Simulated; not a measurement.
# Pt_Mg in MgO (Fm-3m), charge 0, part 2 of 2

Wanted: the geometry of Pt_Mg at charge 0 in MgO (Fm-3m), and the states that it brings. We take a cell of 54 host atoms with 1 Mg taken out and 1 Pt put in.

Plane-wave PAW DFT, r2SCAN; relaxation and single points of a defect supercell.

So far: The structure; Geometry, r2SCAN.

## 3. Single point

Level of this step: plane-wave PAW DFT, r2SCAN; single point of a neutral defect supercell on the structure relaxed with r2SCAN; PAW set soft_1.

The relaxed structure is kept and the sampling changed to a 2×2×2 shifted mesh. This run also reports how far each state near the gap is spread, and the spin density at the nuclei.

The sampling is now a 2×2×2 shifted mesh.

q0_M2.point/input.yaml reads:

```yaml
crystal:
  checkpoint: "../q0_M2.relax.run"
  host: checkpoint
basis:
  ecutwfc: 500
  xc_grid: 2
hamiltonian:
  xc: r2scan
  pseudopotentials: { kind: paw, paw: { folder: soft_1 } }
kpoints:
  mp_grid: { grid: [2, 2, 2], shift: [0.5, 0.5, 0.5] }
magnetization:
  spin_polarized: true
  initial_magnetization: 2
  spin_locking: { lock_magnetization: hard }
scf:
  occupations: { method: fermi_dirac, width: 0.01 }
  max_iter: 100
output:
  forces: true
  eigenvalues: true
  charged_corrections:
    epsilon: 3.24
    static_epsilon: 10.37
    defect_position: [0.666667, 0.666667, 0.333333]
  eigenstates: { localisation: true }
  populations: true
  efg: {}
  band_densities: [{ bands: [v1, v1] }, { bands: [c1, c1] }]
  write_density: true
  write_potential: true
  volumetric_format: npy
  elf: true
checkpoint:
  read: "../q0_M2.relax.run"
  write: "../q0_M2.point.run"
  compress: false
  write_wavefunctions: false
  write_every: 100000
```

Started as:

```sh
$ dft run input.yaml --threads 4 --pin off --max-ram 7536MiB --backend cpu --events-out ev --progress --plain --runs-dir out
```

Numbers of over 12 decimals in the logs are rounded to 6 here.

The program printed:

```text
[...]
crystal.checkpoint: the structure is that of <dir>, a `relax` run, at its step 6: its result, under r2scan at a charge of 0 e; 54 atoms read, 0 with a starting moment; crystal.structure_sha256 for this input is
Pt: output.efg is read without spin–orbit coupling, which moves field gradients at and beside such atoms by some per cent and up to a factor of two; PAW files take it under magnetization.noncollinear and magnetization.spin_orbit
[...]
Crystal: 54 atoms, lattice volume = 502.776 Å³
Basis set: ecut = 500 eV, 12675 PW (Γ), exchange–correlation on 144×144×144 points (8 copies of the dense FFT grid, shifted against one another)
Bands: 275, of which v1, the nominal top of the filled ones, is band 220 counted from 1 (219 counted from 0)
Symmetry: 1 space group operations
[...]
k-points: 4 of 8 (time reversal used)
[...]
Stability of the state it starts from, as read at its close in the collinear treatment: not read, because the mixer in use, unlike msr1, does not test its closes by its own steps (another_mixer); its run was given moments
Starting moments: Σ|m| = 2 μB on 54 of 54 sites; this step starts from the density that it was given
[...]
SCF iter   8: F=-78058.910426 eV  HF=-78058.910426 eV  |F-HF|=1.49e-8  |Δ(HF+E_count)|=   8.72e-8  Δρ=2.69e-6 (↑2.46e-6 ↓2.69e-6)  dr2=7.33e-8  dr2_τ=1.50e-9  dr2_m=9.85e-10  M=2.000 μB ∫|m|=2.212 μB  ethr=2.27e-11  ⟨swp⟩=6.0  Hψ=11918  notcnv=0
SCF 1 converged in 8 iterations: F = -78058.910426 eV  dr2 = 7.33e-8
[...]
this state was not tested for a lower state beside it, because the mixer in use, unlike msr1, does not test its closes by its own steps (another_mixer; see scf.mixing.algorithm and scf.lower_state_search)
SCF converged after 8 iterations
Magnetization: 2.0000 μB (221.0000 up, 219.0000 down)
Absolute magnetization: 2.2085 μB (∫|ρ↑−ρ↓|, with the PAW one-centre terms)
[...]
Per-site moments (μB) at R_I (Å): [(0.00308685, 0.825950), (0.00253915, 0.865375), (-4.2232458548471754e-5, 0.866655), [... 51 left out ...]
Free energy (F): -78058.910426 eV
[...]
Internal energy: -78058.910426 eV  (E = F + TS)
E sigma→0 (E₀):  -78058.910426 eV
Fermi energy:    11.492403 (↑ 12.172919, ↓ 10.736246) eV
[...]
--- Forces (eV/Å), atoms counted from 1 ---
  atom   1  Mg     0.00134761    -0.00050943     0.00744195
  atom   2  O     -0.00855868    -0.00838190     0.00154789
  [... 10 atoms left out ...]
  atom  13  Mg     0.00391259    -0.00033587    -0.00221952
  [... 1 atom left out ...]
  atom  15  Mg     0.00104692     0.00202857     0.00191102
  [... 12 atoms left out ...]
  atom  28  O      0.00742522     0.00816276     0.01252389
  [... 3 atoms left out ...]
  atom  32  O      0.00724445     0.01129694     0.00629250
  [... 1 atom left out ...]
  atom  34  O     -0.01200885    -0.00775318    -0.00886108
  [... 4 atoms left out ...]
  atom  39  Mg     0.00301928    -0.00071899     0.00236233
  [... 4 atoms left out ...]
  atom  44  O      0.01072048     0.00791586     0.00667645
  [... 1 atom left out ...]
  atom  46  O     -0.00832910    -0.01216087    -0.00836683
  [... 3 atoms left out ...]
  atom  50  O     -0.00878632    -0.00762564    -0.01245484
  atom  51  Pt     0.00069579    -0.00030684    -0.00177084
  [... 3 atoms left out ...]
  max |Σ_I F_I| component: 3.90e-2 eV/Å
--- PAW observables at the nuclei: V_zz in 10²¹ V/m², potentials from the cell's mean, atoms counted from 1 ---
  [... 24 lines on atoms farther from the defect left out ...]
  atom  13  Mg V_zz =    +0.336205   η = 0.2306   by run symmetry: allowed
            electrostatic potential = -1106.153376 V   contact ρ = 7811.489998 e/Å³   contact ρ_s (e/Å³): all electrons -0.020572, valence -0.020174
  [... 2 lines on atoms farther from the defect left out ...]
  atom  15  Mg V_zz =    +0.335858   η = 0.2740   by run symmetry: allowed
[...]
atom  28  O  V_zz =    +4.562598   η = 0.0016   by run symmetry: allowed
[...]
atom  32  O  V_zz =    +4.564031   η = 0.0015   by run symmetry: allowed
[...]
atom  34  O  V_zz =    +4.564221   η = 0.0015   by run symmetry: allowed
[...]
atom  39  Mg V_zz =    +0.335250   η = 0.2795   by run symmetry: allowed
[...]
atom  44  O  V_zz =    +4.566552   η = 0.0015   by run symmetry: allowed
[...]
atom  46  O  V_zz =    +4.566257   η = 0.0013   by run symmetry: allowed
[...]
atom  50  O  V_zz =    +4.566598   η = 0.0015   by run symmetry: allowed
[...]
atom  51  Pt V_zz =    -0.015073   η = 0.6561   by run symmetry: allowed
[...]
--- Band table (eV; the first three rows and the last of 8) ---
[...]
[... further k-points left out ...]
--- Löwdin populations: 54 sites ---
  site symbol       q [e]    m [muB]
     0     Mg      8.4323     0.0022
     1      O      7.4253     0.0024
  [... 10 atoms left out ...]
    12     Mg      8.4332    -0.0013
  [... 1 atom left out ...]
    14     Mg      8.4331    -0.0013
  [... 12 atoms left out ...]
    27      O      7.3167     0.1169
  [... 3 atoms left out ...]
    31      O      7.3167     0.1170
  [... 1 atom left out ...]
    33      O      7.3167     0.1169
  [... 4 atoms left out ...]
    38     Mg      8.4331    -0.0013
  [... 4 atoms left out ...]
    43      O      7.3167     0.1170
  [... 1 atom left out ...]
    45      O      7.3167     0.1170
  [... 3 atoms left out ...]
    49      O      7.3167     0.1170
    50     Pt     17.2219     1.2830
  [... 3 atoms left out ...]
  spilling = 0.008348 (of n_electrons = 440.000000)
--- Band densities, each state counted as filled ---
  window                                       electrons  max residual (eV)  cut levels
  bands: [v1, v1]                    1.000000 + 1.000000             3.5e-5           2
  bands: [c1, c1]                    1.000000 + 1.000000             3.4e-5           2
```

Wall time 2.5 min (4 threads of Arm Neoverse V1, shared host); peak memory 4 GiB; 9.3 min of CPU time.

The column dr2 measures how far the density is from self-consistency, as an energy; F and HF (Harris–Foulkes) agree once it is small.

Under r2SCAN at a 2×2×2 shifted mesh the largest force component on this structure is 0.01 eV/Å.

From eigenstates.tsv, first k-point; energies on the run's zero. The participation number counts the atoms that a state is spread over, of 54; bands count from 0.

| spin | band | energy (eV) | occupation | participation | largest share on | share |
| --- | --- | --- | --- | --- | --- | --- |
| down | 213 | 7.755 | 1.00 | 27.2 | O26 | 0.05 |
| down | 214 | 8.072 | 1.00 | 29.6 | O12 | 0.04 |
| down | 215 | 8.072 | 1.00 | 29.6 | O2 | 0.04 |
| down | 216 | 8.951 | 1.00 | 2.5 | Pt51 | 0.62 |
| down | 217 | 8.973 | 1.00 | 2.6 | Pt51 | 0.60 |
| down | 218 | 8.973 | 1.00 | 2.6 | Pt51 | 0.60 |
| down | 219 | 12.480 | 0.00 | 2.4 | Pt51 | 0.62 |
| down | 220 | 12.480 | 0.00 | 2.4 | Pt51 | 0.62 |
| down | 221 | 13.948 | 0.00 | 37.0 | Pt51 | 0.09 |
| down | 222 | 15.692 | 0.00 | 27.6 | Pt51 | 0.13 |
| down | 223 | 16.447 | 0.00 | 45.2 | Pt51 | 0.05 |
| up | 215 | 8.039 | 1.00 | 28.6 | O2 | 0.05 |
| up | 216 | 8.599 | 1.00 | 2.8 | Pt51 | 0.58 |
| up | 217 | 8.634 | 1.00 | 3.1 | Pt51 | 0.54 |
| up | 218 | 8.635 | 1.00 | 3.1 | Pt51 | 0.54 |
| up | 219 | 10.576 | 1.00 | 3.3 | Pt51 | 0.51 |
| up | 220 | 10.577 | 1.00 | 3.3 | Pt51 | 0.51 |
| up | 221 | 13.753 | 0.00 | 26.1 | Pt51 | 0.13 |
| up | 222 | 15.467 | 0.00 | 27.9 | Pt51 | 0.13 |
| up | 223 | 16.387 | 0.00 | 46.1 | Pt51 | 0.04 |
| up | 224 | 16.787 | 0.00 | 35.5 | Pt51 | 0.06 |
| up | 225 | 16.787 | 0.00 | 35.6 | Pt51 | 0.06 |

Under r2SCAN at the first k-point of a 2×2×2 shifted mesh, the highest filled state is spin up, spread over 3 of 54 atoms, and the lowest empty one, 1.90 eV above it, is spin down, spread over 2 of 54 atoms.

Löwdin populations of the atoms near the centre, and their excess over far atoms of the same element, which can also hold differences between inequivalent host sites (the log counts sites from 0):

| atom | distance from the centre (Å) | electrons | excess |
| --- | --- | --- | --- |
| Pt51 | 0.01 | 17.222 | - |
| O50 | 2.22 | 7.317 | -0.109 |
| O46 | 2.23 | 7.317 | -0.109 |
| O44 | 2.23 | 7.317 | -0.109 |
| O34 | 2.23 | 7.317 | -0.109 |
| O32 | 2.23 | 7.317 | -0.109 |
| O28 | 2.24 | 7.317 | -0.109 |
| Mg15 | 2.98 | 8.433 | -0.002 |

The largest moments in the atoms' spheres: Pt51 1.19, O50 0.10, O28 0.10, O46 0.10, O32 0.10, O44 0.10 μB.

Isotropic hyperfine couplings from the contact spin densities (Fermi contact term with core polarisation, no dipolar part), the largest:

| atom | isotope | distance from the centre (Å) | contact spin density (e/Å³) | A (MHz) |
| --- | --- | --- | --- | --- |
| Pt51 | 195Pt | 0.01 | -21.7 | -1570.0 |
| O32 | 17O | 2.23 | 0.897 | -40.3 |
| O28 | 17O | 2.24 | 0.897 | -40.3 |
| O34 | 17O | 2.23 | 0.897 | -40.3 |
| O44 | 17O | 2.23 | 0.897 | -40.3 |
| O50 | 17O | 2.22 | 0.897 | -40.3 |
| O46 | 17O | 2.23 | 0.897 | -40.3 |
| Mg1 | 25Mg | 4.23 | 0.130 | -2.6 |
| Mg11 | 25Mg | 4.23 | 0.130 | -2.6 |
| Mg23 | 25Mg | 4.23 | 0.129 | -2.6 |

Spin density in the ac plane at fractional y = 0.667, through the centre, with atoms of Mg and Pt within 0.45 Å of it.

Values in e/Å³, 13 rows by 16 columns, each cell a mean:
```
0.00 0.00 0.00 0.00 0.00 0.00 0.00 0.00 0.00 0.00 0.00 0.00 0.00 0.00 0.00 0.00
0.00 0.00 0.00 0.00 0.00 0.00 0.00 0.00 0.00 0.00 0.00 0.00 0.00 0.00 0.00 0.00
0.00 0.00 0.00 0.00 0.00 0.00 0.00 0.00 0.00 0.00 0.00 0.00 0.00 0.00 0.00 0.00
0.00 0.00 0.00 0.00 0.00 0.00 0.00 0.00 0.00 0.00 0.00 0.00 0.00 0.00 0.00 0.00
0.00 0.00 0.00 0.00 0.00 0.00 0.00 0.00 0.00 0.00 0.00 0.00 0.00 0.00 0.00 0.00
0.00 0.00 0.00 0.00 0.00 0.00 0.00 0.00 0.00 0.00 0.00 0.00 0.00 0.00 0.00 0.00
0.00 0.00 0.00 0.00 0.00 0.00 0.00 0.00 0.01 0.02 0.02 0.00 0.00 0.00 0.00 0.00
0.00 0.00 0.00 0.00 0.00 0.00 0.00 0.00 0.03 0.19 0.25 0.10 0.01 0.00 0.00 0.00
0.00 0.00 0.00 0.00 0.00 0.00 0.00 0.00 0.02 0.19 0.42 0.36 0.10 0.00 0.00 0.00
0.00 0.00 0.00 0.00 0.00 0.00 0.00 0.00 0.00 0.02 0.18 0.27 0.13 0.01 0.00 0.00
0.00 0.00 0.00 0.00 0.00 0.00 0.00 0.00 0.00 0.00 0.01 0.02 0.02 0.00 0.00 0.00
0.00 0.00 0.00 0.00 0.00 0.00 0.00 0.00 0.00 0.00 0.00 0.00 0.00 0.00 0.00 0.00
0.00 0.00 0.00 0.00 0.00 0.00 0.00 0.00 0.00 0.00 0.00 0.00 0.00 0.00 0.00 0.00
```
Columns run along a (8.9 Å), rows up along c (8.9 Å). Atoms in or near the plane, at fractional coordinates: Mg at (0.00, 0.00), Mg at (0.00, 0.33), Mg at (0.00, 0.67), Mg at (0.33, 0.00), Mg at (0.33, 0.33), Mg at (0.33, 0.67), Mg at (0.67, 0.00), Pt at (0.67, 0.33), Mg at (0.67, 0.67).

Electrostatic potential energy in the ac plane at fractional y = 0.667, through the centre, with atoms of Mg and Pt within 0.45 Å of it. With pseudopotentials it is smooth inside the atoms' cores, unlike the true potential.

Values in eV, 13 rows by 16 columns, each cell a mean:
```
-54 -20   8  10  -5 -47 -36   4  11   4 -35 -49  -5  10   9 -19
  4   5   9  12  11   7   4   8  11  11   8   3   6  11  12  10
  9  11  11   8   4   7  11  12  10   5   5  10  12  11   7   4
-31   5  11   4 -36 -44  -3  11   8 -18 -51 -17   9  10  -4 -47
-67 -19   9   9 -20 -65 -39   5  10  -4 -55 -58  -3  10   5 -39
 -8  -2   9  12   9  -3  -6   6  11  11   2  -9   3  10  12   7
 10  11  11  10   9  10  11  11   9   6   7  10  11  11  10   9
-10   9  11   5 -21 -20   6  11   4 -29 -38 -12   9  10  -1 -27
-67 -13  10   7 -35 -72 -31   7   7 -28 -61 -55 -11  10   0 -54
-29 -12   8  11   5 -23 -22   5  11   5 -25 -42 -17   9  10  -2
  9   9  10  11  11  10   9  10  11  11   9   5   6  10  11  11
  4  11  11   7  -6  -1  10  12   9  -1  -5   7  11  10   3  -7
-53  -3  10   5 -41 -63 -17   9   9 -20 -66 -35   6  10  -3 -58
```
Columns run along a (8.9 Å; values clipped at the 3rd and 97th percentile), rows up along c (8.9 Å). Atoms in or near the plane, at fractional coordinates: Mg at (0.00, 0.00), Mg at (0.00, 0.33), Mg at (0.00, 0.67), Mg at (0.33, 0.00), Mg at (0.33, 0.33), Mg at (0.33, 0.67), Mg at (0.67, 0.00), Pt at (0.67, 0.33), Mg at (0.67, 0.67).

Valence density in the ac plane at fractional y = 0.667, through the centre, with atoms of Mg and Pt within 0.45 Å of it. It is the smooth field of the valence electrons, not physical close to the nuclei.

Ten steps, logarithmic in the rise over the least value, from '0' (0 e/Å³) to '9' (25 e/Å³), each cell a mean:
```
9830000588400003896100016
5520000045200000354000001
0000000000000000000000000
0000000000000000000000000
0000000000000000000000000
1000001220000002200000012
6200004774000016751000057
9610003898200007995000059
9730000588400003896100016
4420000035200000254000001
0000000000000000000000000
0000000000000000000000000
0000000000000122210000000
1000001210000245531000012
6200003774000257764100057
9710003898200147876300059
9730000588400026777410016
4420000145200013566420001
0000000000000001234310000
0000000000000000011100000
0000000000000000000000000
1000001210000002200000012
6200003774000016751000057
9610003898200007995000059
```
Columns run along a (8.9 Å), rows up along c (8.9 Å). Atoms in or near the plane, at fractional coordinates: Mg at (0.00, 0.00), Mg at (0.00, 0.33), Mg at (0.00, 0.67), Mg at (0.33, 0.00), Mg at (0.33, 0.33), Mg at (0.33, 0.67), Mg at (0.67, 0.00), Pt at (0.67, 0.33), Mg at (0.67, 0.67).

From the caveats of place-levels on the r2SCAN run of this state at a 2×2×2 shifted mesh, each cut to its opening words:

- charge 0 (2 μB): its alignment with the host at atomic sites is doubtful: the cell is too small to show whether the defect's potential has decayed: take a larger one
- charge 0 (2 μB): flagged: stability check not made

## 4. What came out

| Item | Value |
| --- | --- |
| charge | 0 |
| total moment | 2.00 μB, locked in the input |
| energy gained in the first finished relaxation of this state as set up | 1.72 eV, from the randomly displaced start |
| largest displacement from the ideal sites | 0.13 Å |
| neighbours of Pt51 | O 2.23, O 2.23, O 2.23, O 2.23, O 2.23, O 2.23 Å |
| move of Pt51 off its site | 0.00 Å |
| highest filled state at the first k-point | spin up, spread over 3 of 54 atoms |
| lowest empty state at the first k-point | 1.90 eV above it, spin down, spread over 2 of 54 atoms |
| largest moment in an atom's sphere | 1.19 μB on Pt51 |
| largest contact hyperfine coupling | -1570 MHz (195Pt, Pt51) |

At charge 0 the cell relaxes by 1.72 eV from its start (a figure that depends in part on that start) in its first finished relaxation; after the last one (r2SCAN) atoms stand up to 0.13 Å from the ideal sites; at the first k-point the highest filled state is spread over 3 of 54 atoms and the lowest empty one lies 1.90 eV above it. place-levels (r2SCAN) holds charge 0 at 2 μB (lowest) and 0 μB (0.32 eV over the lowest), and puts (+1/0) at 2.59 eV and (0/−1) at 4.27 eV above the valence top, with a gap of 5.68 eV. The energy fell by 1.720 eV from the randomly displaced start; against the sites as typed, O50 ends farthest off, by 0.13 Å, once the mean shift is taken out. Keep in mind: the images are only 8.9 Å apart; r2SCAN makes the gap too small and tends to spread out bound carriers; spin–orbit coupling, which can matter with heavy atoms, is left out.

[Logs are printed without paths, hosts, clocks, repeated set-up lines and the standing remarks that a program may print on its own settings, such as how far it seeks lower states.]

[Hosts, paths, dates, database ids (printed as entryN), source tags and the programs' standing remarks are cut or masked in the printed files.]

[A defect's name tells the site on which it was built; relaxed atoms can leave that site.]

[For some hosts the program warned that the k-mesh of the response run may be too coarse for force constants and the static dielectric constant; such warnings are not shown here.]
